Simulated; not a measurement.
# NaVSe2: the spin model worked by hand

Task: from a short table of exchange couplings for NaVSe2, derive the molecular field and what follows from it.

Main program and level: unnamed code; PBEsol with U = 3.2 eV on V d; plane-wave spin-polarised DFT, collinear, PAW, exchange couplings from one run's states; PAW set soft_1.

In doubt: couplings from runs with rigid moments are approximate, which bears on exchange couplings and what follows from them.

## Step 1: Starting point

It takes space group R-3m (No. 166, trigonal). The conventional cell has a = 3.763 Å, b = 3.763 Å, c = 20.312 Å, α = 90.00°, β = 90.00°, γ = 120.00°. Nearest to Na lie 6 Se at 2.94 Å. V has 6 Se at 2.59 Å nearest. Nearest to Se lie 3 V at 2.59 Å and 3 Na at 2.94 Å. Farther neighbours and most contacts between anions are not listed.

Structure file:

```cif
data_structure
_symmetry_space_group_name_H-M 'R-3m:H'
_symmetry_Int_Tables_number 166
_cell_length_a 3.7631
_cell_length_b 3.7631
_cell_length_c 20.3116
_cell_angle_alpha 90.000
_cell_angle_beta 90.000
_cell_angle_gamma 120.000
_cell_volume 249.09
loop_
_atom_site_label
_atom_site_type_symbol
_atom_site_symmetry_multiplicity
_atom_site_Wyckoff_symbol
_atom_site_fract_x
_atom_site_fract_y
_atom_site_fract_z
_atom_site_occupancy
Na1 Na 3 b 0.66667 0.33333 0.83333 1
V1 V 3 a 0.00000 0.00000 0.00000 1
Se1 Se 6 c 0.33333 0.66667 0.93055 1
```

## Step 2: What the run gave

Input file input.yaml:

```yaml
crystal:
  lattice:
    - [1.8815272839, 1.0863002839, 6.7705448474]
    - [-1.8815272839, 1.0863002839, 6.7705448474]
    - [0.0, -2.1726005677, 6.7705448474]
  atoms:
    - { symbol: Na, position: [0.5, 0.5, 0.5] }
    - { symbol: V, position: [0.0, 0.0, 0.0], spin: 2.0 }
    - { symbol: Se, position: [0.2638869, 0.2638869, 0.2638869] }
    - { symbol: Se, position: [0.7361131, 0.7361131, 0.7361131] }
magnetization:
  spin_polarized: true
kpoints:
  mp_grid: { grid: [8, 8, 8] }
  band_path:
    path:
      - [0.0, 0.0, 0.0]
      - [0.5, 0.5, 0.5]
      - [0.8161715945, 0.1838284055, 0.5]
      - [0.5, -0.1838284055, 0.1838284055]
      - [0.5, 0.0, 0.0]
      - [0.0, 0.0, 0.0]
      - [0.3419142027, -0.3419142027, 0.0]
    npoints: 11
hamiltonian:
  xc: pbesol
  hubbard:
    sites: [{ species: V, l: d, u_eff: 3.2, starting_ns: occupation_matrices }]
    projectors: ortho-atomic
  pseudopotentials: { kind: paw, paw: { folder: soft_1 }, xc_functional: pbe }
scf:
  occupations: { method: fermi_dirac, width: 0.05 }
  lower_state_search: "off"
output:
  write_bands: true
  eigenstates:
    nscf_kmesh: { grid: [8, 8, 8] }
    top_band: c54
    exchange_couplings: { magnetic: [{ species: V }] }
checkpoint:
  read: ground.run
```

Run with:

```bash
$ dft run input.yaml --threads 4 --pin off --max-ram 8192MiB --backend cpu --events-out ev --progress --plain --runs-dir out
```

Numbers of over 12 decimals in the logs are rounded to 6 here.

The program printed:

```text
[...]
k-point 0 ↑: bands = [... 23 lower, 6.4914, 6.5978, 7.4861, 8.0418, 8.0717, 8.5342, 10.4631, 10.8809, ... 3 higher]
  k-point 1 ↑: bands = [... 23 lower, 6.2027, 6.4190, 7.3750, 7.6094, 7.7277, 8.8942, 9.8710, 10.6589, ... 3 higher]
  k-point 2 ↑: bands = [... 23 lower, 5.6040, 6.1625, 6.9577, 7.0755, 7.4776, 9.0616, 9.6210, 10.4866, ... 3 higher]
  k-point 259 ↓: bands = [... 23 lower, 6.1773, 7.8843, 7.9022, 9.9975, 10.8236, 11.2835, 11.9516, 11.9948, ... 3 higher]
Occupation matrices written to <dir>
[key lines of the parts left out:]
SCF converged after 2 iterations
Magnetization: 2.0000 μB (28.0000 up, 26.0000 down)
Free energy (F): -15210.803804 eV
Fermi energy:    8.308008 eV
```

Wall time 22 min (4 threads of Arm Neoverse V1, shared host); peak memory 2.9 GiB; 89 min of CPU time.

This run about the ferromagnetic state, at constrained moments, gave the couplings below. The convention is E = −Σ J_ij e_i·e_j over ordered pairs of unit vectors, so every pair counts twice and J > 0 favours parallel moments. The V atoms that carry the moments see the same couplings, so one of them stands for all; s is +1 for neighbours whose moment is parallel in this state and −1 for opposed ones.

| distance (Å) | neighbours z | s | J (meV) |
| --- | --- | --- | --- |
| 3.76 | 2 | +1 | 2.77 |
| 3.76 | 4 | +1 | 3.56 |
| 6.52 | 4 | +1 | 0.162 |
| 6.52 | 2 | +1 | -0.237 |
| 7.11 | 4 | +1 | 0.0473 |
| 7.11 | 2 | +1 | 0.00227 |
| 7.53 | 2 | +1 | -0.183 |
| 7.53 | 4 | +1 | -0.328 |

Shells beyond 7.53 Å are left out: from this cut on the running sum stays, over the next shells, within 2.5 % of the sum out to 11.3 Å, so closeness to the program's value is partly built in; the exercise shows the formula.

## Step 3: The molecular field

Replace the neighbours of one spin by their thermal mean, ⟨e_j⟩ = s_j m ẑ. Since each pair enters the energy twice, the spin feels E = −h e_z with h = 2 J₀ m and J₀ = Σ z s J. A classical unit vector in this field has m = L(h/k_BT), and the Langevin function starts as L(x) ≈ x/3. A solution with m ≠ 0 first appears where 2 J₀/(3 k_BT) = 1.

| distance (Å) | z × s × J | term (meV) | running J₀ (meV) | 2 J₀/3k_B (K) |
| --- | --- | --- | --- | --- |
| 3.76 | 2 × (+1) × (2.77) | 5.54 | 5.54 | 42.9 |
| 3.76 | 4 × (+1) × (3.56) | 14.2 | 19.8 | 153 |
| 6.52 | 4 × (+1) × (0.162) | 0.648 | 20.4 | 158 |
| 6.52 | 2 × (+1) × (-0.237) | -0.474 | 20.0 | 154 |
| 7.11 | 4 × (+1) × (0.0473) | 0.189 | 20.1 | 156 |
| 7.11 | 2 × (+1) × (0.00227) | 0.00454 | 20.1 | 156 |
| 7.53 | 2 × (+1) × (-0.183) | -0.366 | 19.8 | 153 |
| 7.53 | 4 × (+1) × (-0.328) | -1.31 | 18.5 | 143 |

With k_B = 0.08617 meV/K: T = 2 × 18.47 / (3 × 0.08617) = 143 K. The program, summing all shells, gives 142 K.

## Step 4: A magnon energy

A small precession e_i ∝ exp(iq·R_i) about the ferromagnet obeys ħω(q) = (2g/μ)[J(0) − J(q)], without damping, with g = 2, μ = 2.003 the moment in Bohr magnetons that a rotation carries, and J(q) = Σ J cos(q·R). At the point H0, q = (0.500, -0.184, 0.184) in fractions of the reciprocal vectors:

| distance (Å) | z | Σ cos(q·R) | (z − Σ cos) × J (meV) |
| --- | --- | --- | --- |
| 3.76 | 2 | -0.81 | 7.78 |
| 3.76 | 4 | -2.16 | 21.9 |
| 6.52 | 4 | 3.90 | 0.0168 |
| 6.52 | 2 | 1.90 | -0.0245 |
| 7.11 | 4 | -1.19 | 0.246 |
| 7.11 | 2 | 0.81 | 0.00271 |
| 7.53 | 2 | -1.35 | -0.612 |
| 7.53 | 4 | -1.53 | -1.81 |

The sum is 27.5 meV, so ħω = 4 × 27.50 / 2.003 = 54.9 meV. The program's branch has 54.6 meV there.

## Step 5: Energies of other orders

The energy of a collinear order is −Σ z s J a spin, with the signs s of that order. Summed by program over every pair out to 11.3 Å, against the free energies of self-consistent runs at a smearing of 0.05 eV (meV a magnetic atom, above «ferro +»; q in fractions of the reciprocal vectors of the smallest cell):

| typed order | from the couplings | self-consistent | largest moment (μB) |
| --- | --- | --- | --- |
| antiferro q=(0,0,1/2) +− | 24.7 | 21.4 | 1.92 |

## Step 6: Summary of results

```yaml
j0_from_the_table: 18.5 meV
mean_field_temperature_by_hand: 143 K
mean_field_temperature_of_the_program: 142 K
magnon_at_h0_by_hand_and_by_the_program: 54.9 and 54.6 meV
```

What this shows: The table gives J₀ = 18.5 meV and a mean-field temperature of 143 K, 0.48 % from the program's value. Summed by distance, the neighbours at 3.76 Å support the order most, with 19.8 meV. The negative terms, 3 of 8, work against the order and lower J₀ by 2.15 meV together. The couplings miss the energies of the other orders by up to 15 %; leaving out the last 1 Å of pairs moves the sums by up to 0.0530 meV. Mean field leaves out fluctuations and overshoots; the program gave no Tyablikov temperature for this state.

Caveats: In sibling runs with other settings (the kind of rotation, the Hubbard U and strain; 12 of 12 at rigid moments) the mean-field temperature, where this order stays the lowest by its couplings, runs from 124 to 280 K; it is not, or not firmly, in 9 (rigid moments, isotropic strain -2 %, U = 4.8 eV on V d and isotropic strain +2 %, among others). This exercise is set only for crystals whose listed pairs give the program's mean-field value within 4 %, so that agreement is no test of the method. Temperatures are for classical spins of fixed length. The cell is a computed entry of a database, at its computed volume; whether it is the phase that this substance takes at low temperature was not checked, so the results belong to this structure alone. Left out of this account: 1 Monte Carlo run that failed a check (kept pairs that miss the full mean field or do not join the spins in all directions, a cold end out of equilibrium, or a doubtful anisotropy). The program's own search for lower states was off in the run that this rests on.

[Logs and program files are shortened in this print: banners, set-up blocks, solver, clock and traceback lines can be left out without a mark of their own.]

[Logs are printed without paths, hosts, clocks, repeated set-up lines and the standing remarks that a program may print on its own settings, such as how far it seeks lower states.]

[Hosts, paths, dates, database ids (printed as entryN), source tags and the programs' standing remarks are cut or masked in the printed files.]

[Where a cell is said to come from a database of computed structures, the database is the Materials Project.]
